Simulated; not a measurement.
# TiAl2O5 (Cmcm): the host for defect calculations, part 3 of 3

Aim: the runs on the perfect crystal TiAl2O5 (Cmcm) that a defect calculation needs first.

Plane-wave PAW DFT, LDA; single point of the host's primitive cell on a dense mesh (the session's first sound run).

So far: Set-up; Primitive cell on a dense mesh; Self-consistent run; Defect free supercell relaxed from its symmetric sites.

## 5. Defect free supercell relaxed from displaced atoms

This step: plane-wave PAW DFT, LDA; relaxation of the defect-free supercell from random displacements, a test of the host's stability.

Contents of pristine.rattled/input.yaml:

```yaml
crystal:
  lattice:
    - [-10.7217211085, 0.0, 0.0]
    - [3.5739070362, -9.2700145377, 0.0]
    - [0.0, 0.0, 9.5420263533]
  atoms:
    - { symbol: Ti, position: [0.1045468826, 0.3136406477, 0.25] }
    - { symbol: Ti, position: [0.2287864508, 0.1863593523, 0.75] }
    - { symbol: Al, position: [0.1198499278, 0.3595497834, 0.9435507099] }
    - { symbol: Al, position: [0.2134834056, 0.1404502166, 0.0564492901] }
    - { symbol: Al, position: [0.1198499278, 0.3595497834, 0.5564492901] }
    - { symbol: Al, position: [0.2134834056, 0.1404502166, 0.4435507099] }
    - { symbol: O, position: [0.0624543502, 0.1873630506, 0.0664479442] }
    - { symbol: O, position: [0.2708789831, 0.3126369494, 0.9335520558] }
    - { symbol: O, position: [0.2708789831, 0.3126369494, 0.5664479442] }
    - { symbol: O, position: [0.0624543502, 0.1873630506, 0.4335520558] }
    - { symbol: O, position: [0.1516736062, 0.4550208186, 0.1176761701] }
    - { symbol: O, position: [0.1816597272, 0.0449791814, 0.8823238299] }
    - { symbol: O, position: [0.2447627716, 0.234288315, 0.25] }
    - { symbol: O, position: [0.0885705617, 0.265711685, 0.75] }
    - { symbol: O, position: [0.1516736062, 0.4550208186, 0.3823238299] }
    - { symbol: O, position: [0.1816597272, 0.0449791814, 0.6176761701] }
    - { symbol: Ti, position: [0.1045468826, 0.8136406477, 0.25] }
    - { symbol: Ti, position: [0.2287864508, 0.6863593523, 0.75] }
    - { symbol: Al, position: [0.1198499278, 0.8595497834, 0.9435507099] }
    - { symbol: Al, position: [0.2134834056, 0.6404502166, 0.0564492901] }
    - { symbol: Al, position: [0.1198499278, 0.8595497834, 0.5564492901] }
    - { symbol: Al, position: [0.2134834056, 0.6404502166, 0.4435507099] }
    - { symbol: O, position: [0.0624543502, 0.6873630506, 0.0664479442] }
    - { symbol: O, position: [0.2708789831, 0.8126369494, 0.9335520558] }
    - { symbol: O, position: [0.2708789831, 0.8126369494, 0.5664479442] }
    - { symbol: O, position: [0.0624543502, 0.6873630506, 0.4335520558] }
    - { symbol: O, position: [0.1516736062, 0.9550208186, 0.1176761701] }
    - { symbol: O, position: [0.1816597272, 0.5449791814, 0.8823238299] }
    - { symbol: O, position: [0.2447627716, 0.734288315, 0.25] }
    - { symbol: O, position: [0.0885705617, 0.765711685, 0.75] }
[... 60 atom lines left out ...]
    - { symbol: O, position: [0.8183402728, 0.9550208186, 0.1176761701] }
    - { symbol: O, position: [0.8483263938, 0.5449791814, 0.8823238299] }
    - { symbol: O, position: [0.9114294383, 0.734288315, 0.25] }
    - { symbol: O, position: [0.7552372284, 0.765711685, 0.75] }
    - { symbol: O, position: [0.8183402728, 0.9550208186, 0.3823238299] }
    - { symbol: O, position: [0.8483263938, 0.5449791814, 0.6176761701] }
basis:
  ecutwfc: 420
  xc_grid: 2
hamiltonian:
  xc: lda
kpoints:
  mp_grid: { grid: [1, 1, 1] }
scf:
  occupations: { method: fermi_dirac, width: 0.01 }
  max_iter: 80
output:
  forces: true
relax:
  f_tol: 0.01
  max_steps: 120
  random_displacement: { amplitude: 0.08, seed: 57 }
checkpoint:
  write: "../pristine.rattled.run"
  compress: false
  write_wavefunctions: false
  write_every: 100000
```

On the command line:

```console
$ dft run input.yaml --threads 4 --pin off --max-ram 7536MiB --backend cpu --events-out ev --progress --plain --runs-dir out
```

Numbers of over 12 decimals in the logs are rounded to 6 here.

The log of the run:

```text
[...]
Crystal: 96 atoms, lattice volume = 948.387 Å³
Basis set: ecut = 420 eV, 18519 PW (Γ), exchange–correlation on 144×144×128 points (8 copies of the dense FFT grid, shifted against one another)
Bands: 384, of which v1, the nominal top of the filled ones, is band 288 counted from 1 (287 counted from 0)
Symmetry: 1 space group operations
k-points: 1
[...]
SCF iter   1: F=—  HF=-75173.722460 eV  |F-HF|=—  |Δ(HF+E_count)|=         —  Δρ=1.82e-2  dr2=2.89e0  ethr=1.77e-3  ⟨swp⟩=6.0  Hψ=1625  notcnv=0  defer=20
[...]
SCF iter   9: F=-75173.023942 eV  HF=-75173.023943 eV  |F-HF|=6.35e-7  |Δ(HF+E_count)|=   1.18e-6  Δρ=1.16e-5  dr2=1.60e-6  ethr=4.34e-10  ⟨swp⟩=4.0  Hψ=1112  notcnv=0
SCF 1 converged in 9 iterations: F = -75173.023942 eV  dr2 = 1.60e-6
[...]
relax step   1: F+E_penalty+E_count = -75173.02394195 eV  Δ(F+E_penalty+E_count) = +0.000e0 eV  max|allowed force component| = 3.955e0 eV/Å  Δτ_max = 0.0000 Å  (9 SCF iters, dr2 threshold 2.50e-6 eV, accepted)
[...]
relax step   2: F+E_penalty+E_count = -75176.80652535 eV  Δ(F+E_penalty+E_count) = -3.783e0 eV  max|allowed force component| = 2.120e0 eV/Å  Δτ_max = 0.0784 Å  (7 SCF iters, dr2 threshold 1.00e-4 eV, accepted)
relax step   3: F+E_penalty+E_count = -75178.89854048 eV  Δ(F+E_penalty+E_count) = -2.092e0 eV  max|allowed force component| = 9.198e-2 eV/Å  Δτ_max = 0.0825 Å  (7 SCF iters, dr2 threshold 1.00e-4 eV, accepted)
relax step   4: F+E_penalty+E_count = -75178.90905641 eV  Δ(F+E_penalty+E_count) = -1.052e-2 eV  max|allowed force component| = 7.202e-3 eV/Å  Δτ_max = 0.0178 Å  (7 SCF iters, dr2 threshold 5.29e-7 eV, accepted)
iter 1 solved again at ethr=3.80e-11 eV; its pass at ethr=3.10e-3 eV (dr2=2.19e-7 eV) is discarded
[...]
SCF iter   2: F=-75178.909056 eV  HF=-75178.909056 eV  |F-HF|=1.72e-8  |Δ(HF+E_count)|=   1.22e-8  Δρ=2.41e-6  dr2=7.39e-8  ethr=1.74e-11  ⟨swp⟩=2.0  Hψ=968  notcnv=0
SCF 5 converged in 2 iterations: F = -75178.909056 eV  dr2 = 7.39e-8
relax step   5: F+E_penalty+E_count = -75178.90905648 eV  Δ(F+E_penalty+E_count) = -6.611e-8 eV  max|allowed force component| = 7.192e-3 eV/Å  Δτ_max = 0.0000 Å  (2 SCF iters, accepted)
SCF converged after 2 iterations
Free energy (F): -75178.909056 eV
[...]
Internal energy: -75178.909056 eV  (E = F + TS)
E sigma→0 (E₀):  -75178.909056 eV
Fermi energy:    8.457068 eV
[...]
--- Forces (eV/Å), atoms counted from 1 ---
  atom   1  Ti    -0.00527703    -0.00344825     0.00001827
  atom   2  Ti     0.00547238     0.00386243    -0.00161609
  atom   3  Al     0.00078432     0.00074140     0.00006451
  atom   4  Al    -0.00187585    -0.00044871    -0.00202794
  atom   5  Al     0.00008633    -0.00019957    -0.00018600
  atom   6  Al    -0.00110645    -0.00106666     0.00043647
  atom   7  O     -0.00151553     0.00017035     0.00048235
  atom   8  O     -0.00156536     0.00069195    -0.00359053
  atom   9  O     -0.00039812     0.00080029     0.00344997
  atom  10  O      0.00153322    -0.00153152    -0.00087505
  atom  11  O      0.00524242     0.00095048    -0.00191435
  atom  12  O     -0.00523309     0.00039156     0.00069211
  atom  13  O     -0.00380712     0.00103023    -0.00058394
  atom  14  O      0.00291532     0.00201429     0.00028748
  atom  15  O      0.00343833     0.00174628     0.00032787
  atom  16  O     -0.00404047    -0.00104447     0.00089233
  atom  17  Ti    -0.00303231    -0.00440884     0.00074977
  atom  18  Ti     0.00487064     0.00480686     0.00042565
  atom  19  Al     0.00166542    -0.00048874    -0.00042366
  atom  20  Al    -0.00070989     0.00210615     0.00057380
  atom  21  Al     0.00113989    -0.00153180     0.00043968
  atom  22  Al    -0.00089591    -0.00114878     0.00002200
  atom  23  O     -0.00051595     0.00027075     0.00090482
  atom  24  O     -0.00123381     0.00022745     0.00009647
  atom  25  O     -0.00018117     0.00136741     0.00030809
  atom  26  O      0.00050060     0.00067966    -0.00233069
  atom  27  O      0.00121162     0.00280905     0.00057970
  atom  28  O     -0.00550715    -0.00209243     0.00060524
  atom  29  O     -0.00176286    -0.00042929     0.00140528
  atom  30  O      0.00332936    -0.00049129     0.00232190
  atom  31  O      0.00407653     0.00362274     0.00069030
  atom  32  O     -0.00311454    -0.00267166    -0.00211390
  atom  33  Ti    -0.00708067    -0.00616499     0.00087934
  atom  34  Ti     0.00616563     0.00554192    -0.00025095
  atom  35  Al    -0.00027809    -0.00006662    -0.00093838
  atom  36  Al    -0.00027589     0.00024227    -0.00119524
  atom  37  Al    -0.00108954    -0.00184329    -0.00071528
  atom  38  Al     0.00166331     0.00042641     0.00090380
  atom  39  O     -0.00044828     0.00091776     0.00265897
  atom  40  O     -0.00061572     0.00061046    -0.00254320
[...]
atom  85  Al    -0.00032359    -0.00243110     0.00182757
  atom  86  Al     0.00003378     0.00175394     0.00065185
  atom  87  O      0.00160684    -0.00052604     0.00248110
  atom  88  O     -0.00153950     0.00004204     0.00044625
  atom  89  O      0.00032888    -0.00041842     0.00088996
  atom  90  O     -0.00070135     0.00155559    -0.00259738
  atom  91  O      0.00316164     0.00272582    -0.00050759
  atom  92  O     -0.00593131    -0.00433731    -0.00247679
  atom  93  O     -0.00274034    -0.00284641    -0.00089169
  atom  94  O      0.00283067    -0.00003997     0.00025543
  atom  95  O      0.00196014     0.00182097     0.00150706
  atom  96  O     -0.00345601    -0.00301586     0.00068119
  max |Σ_I F_I| component: 4.29e-5 eV/Å
--- Relaxed structure (5 steps of the walk, 5 accepted, 0 SCFs on fresh bases) ---
  F+E_penalty+E_count = -75178.90905648 eV   max|allowed force component| = 7.192e-3 eV/Å
  atoms:
    - { symbol: Ti, position: [0.104842, 0.313821, 0.250589] }
    - { symbol: Ti, position: [0.229007, 0.186360, 0.750584] }
    - { symbol: Al, position: [0.120074, 0.359548, 0.944108] }
    - { symbol: Al, position: [0.213758, 0.140677, 0.057100] }
    - { symbol: Al, position: [0.120073, 0.359499, 0.557080] }
    - { symbol: Al, position: [0.213790, 0.140650, 0.444080] }
    - { symbol: O, position: [0.062698, 0.187467, 0.067042] }
    - { symbol: O, position: [0.271133, 0.312754, 0.934187] }
    - { symbol: O, position: [0.271142, 0.312711, 0.566955] }
    - { symbol: O, position: [0.062707, 0.187401, 0.434130] }
    - { symbol: O, position: [0.151926, 0.455089, 0.118228] }
    - { symbol: O, position: [0.181945, 0.045138, 0.882965] }
    - { symbol: O, position: [0.244995, 0.234244, 0.250584] }
    - { symbol: O, position: [0.088895, 0.265993, 0.750558] }
    - { symbol: O, position: [0.151860, 0.455055, 0.382979] }
    - { symbol: O, position: [0.181999, 0.045110, 0.618194] }
    - { symbol: Ti, position: [0.104934, 0.813818, 0.250572] }
    - { symbol: Ti, position: [0.229031, 0.686363, 0.750576] }
    - { symbol: Al, position: [0.120105, 0.859540, 0.944078] }
    - { symbol: Al, position: [0.213835, 0.640688, 0.057067] }
    - { symbol: Al, position: [0.120121, 0.859508, 0.557063] }
    - { symbol: Al, position: [0.213833, 0.640635, 0.444106] }
    - { symbol: O, position: [0.062760, 0.687471, 0.067001] }
    - { symbol: O, position: [0.271165, 0.812761, 0.934123] }
    - { symbol: O, position: [0.271205, 0.812733, 0.567020] }
    - { symbol: O, position: [0.062790, 0.687456, 0.434167] }
    - { symbol: O, position: [0.151826, 0.955078, 0.118193] }
    - { symbol: O, position: [0.181936, 0.545125, 0.882973] }
    - { symbol: O, position: [0.245059, 0.734214, 0.250538] }
    - { symbol: O, position: [0.088892, 0.765944, 0.750515] }
    - { symbol: O, position: [0.151955, 0.955073, 0.382942] }
    - { symbol: O, position: [0.182040, 0.545089, 0.618225] }
    - { symbol: Ti, position: [0.438192, 0.313809, 0.250574] }
    - { symbol: Ti, position: [0.562353, 0.186369, 0.750578] }
    - { symbol: Al, position: [0.453401, 0.359520, 0.944116] }
    - { symbol: Al, position: [0.547119, 0.140654, 0.057071] }
    - { symbol: Al, position: [0.453395, 0.359490, 0.557074] }
    - { symbol: Al, position: [0.547132, 0.140649, 0.444074] }
    - { symbol: O, position: [0.396034, 0.187450, 0.066991] }
    - { symbol: O, position: [0.604480, 0.312730, 0.934186] }
    - { symbol: O, position: [0.604480, 0.312744, 0.567033] }
    - { symbol: O, position: [0.396065, 0.187448, 0.434125] }
    - { symbol: O, position: [0.485203, 0.455081, 0.118220] }
    - { symbol: O, position: [0.515354, 0.045116, 0.882938] }
    - { symbol: O, position: [0.578336, 0.234185, 0.250550] }
    - { symbol: O, position: [0.422209, 0.265970, 0.750596] }
    - { symbol: O, position: [0.485275, 0.455055, 0.382964] }
    - { symbol: O, position: [0.515303, 0.045120, 0.618181] }
    - { symbol: Ti, position: [0.438276, 0.813806, 0.250560] }
    - { symbol: Ti, position: [0.562357, 0.686339, 0.750609] }
    - { symbol: Al, position: [0.453444, 0.859514, 0.944057] }
    - { symbol: Al, position: [0.547191, 0.640675, 0.057098] }
    - { symbol: Al, position: [0.453455, 0.859530, 0.557062] }
    - { symbol: Al, position: [0.547141, 0.640617, 0.444142] }
    - { symbol: O, position: [0.396104, 0.687472, 0.066955] }
    - { symbol: O, position: [0.604555, 0.812746, 0.934158] }
    - { symbol: O, position: [0.604480, 0.812705, 0.567028] }
    - { symbol: O, position: [0.396093, 0.687435, 0.434138] }
    - { symbol: O, position: [0.485189, 0.955063, 0.118180] }
    - { symbol: O, position: [0.515383, 0.545107, 0.882988] }
    - { symbol: O, position: [0.578391, 0.734187, 0.250532] }
    - { symbol: O, position: [0.422244, 0.765970, 0.750638] }
    - { symbol: O, position: [0.485244, 0.955053, 0.382940] }
    - { symbol: O, position: [0.515252, 0.545064, 0.618237] }
    - { symbol: Ti, position: [0.771537, 0.313821, 0.250571] }
    - { symbol: Ti, position: [0.895690, 0.186325, 0.750554] }
    - { symbol: Al, position: [0.786744, 0.359488, 0.944070] }
    - { symbol: Al, position: [0.880442, 0.140633, 0.057065] }
    - { symbol: Al, position: [0.786739, 0.359496, 0.557055] }
    - { symbol: Al, position: [0.880442, 0.140625, 0.444070] }
[...]
- { symbol: O, position: [0.818563, 0.455062, 0.382943] }
    - { symbol: O, position: [0.848649, 0.045065, 0.618174] }
    - { symbol: Ti, position: [0.771604, 0.813794, 0.250574] }
    - { symbol: Ti, position: [0.895688, 0.686318, 0.750540] }
    - { symbol: Al, position: [0.786801, 0.859495, 0.944077] }
    - { symbol: Al, position: [0.880515, 0.640633, 0.057023] }
    - { symbol: Al, position: [0.786745, 0.859470, 0.557046] }
    - { symbol: Al, position: [0.880509, 0.640662, 0.444064] }
    - { symbol: O, position: [0.729460, 0.687424, 0.066993] }
    - { symbol: O, position: [0.937846, 0.812698, 0.934092] }
    - { symbol: O, position: [0.937846, 0.812715, 0.566972] }
    - { symbol: O, position: [0.729405, 0.687441, 0.434191] }
    - { symbol: O, position: [0.818600, 0.955044, 0.118194] }
    - { symbol: O, position: [0.848619, 0.545070, 0.882949] }
    - { symbol: O, position: [0.911709, 0.734160, 0.250630] }
    - { symbol: O, position: [0.755555, 0.765913, 0.750541] }
    - { symbol: O, position: [0.818503, 0.955043, 0.382932] }
    - { symbol: O, position: [0.848695, 0.545077, 0.618173] }
```

Elapsed: 19 s, on 4 threads of Intel Xeon 6975P-C (Granite Rapids), shared host; peak memory 1.4 GiB.

Relaxation path:

```csv
step,energy less that of the first step (eV),largest force component (eV/Å)
1,0.0000,3.9554
2,-3.7826,2.1197
3,-5.8746,0.0920
4,-5.8851,0.0072
5,-5.8851,0.0072
```

The relaxation ends 61 meV an atom lower than the displaced start, with a largest force component of 0.0072 eV/Å.

## 6. Outcome

```
supercell relaxed in its symmetry less the displaced and relaxed one : 0.000 eV
energy an atom at the zone centre alone less that on the dense mesh  : 0.001 eV
```

**Reading.** Step 5: The energy fell by 5.885 eV from the randomly displaced start; the atoms end within 0.005 Å of the sites as typed, once the mean shift is taken out. The displaced cell ends within 0.01 eV of the symmetric one relaxed in its symmetry, so no lower structure shows in this supercell. All at zero temperature.

[Logs are printed without paths, hosts, clocks, repeated set-up lines and the standing remarks that a program may print on its own settings, such as how far it seeks lower states.]

[Hosts, paths, dates, database ids (printed as entryN), source tags and the programs' standing remarks are cut or masked in the printed files.]

[Runs of the host that timed out are not shown.]

[For some hosts the program warned that the k-mesh of the response run may be too coarse for force constants and the static dielectric constant; such warnings are not always shown.]
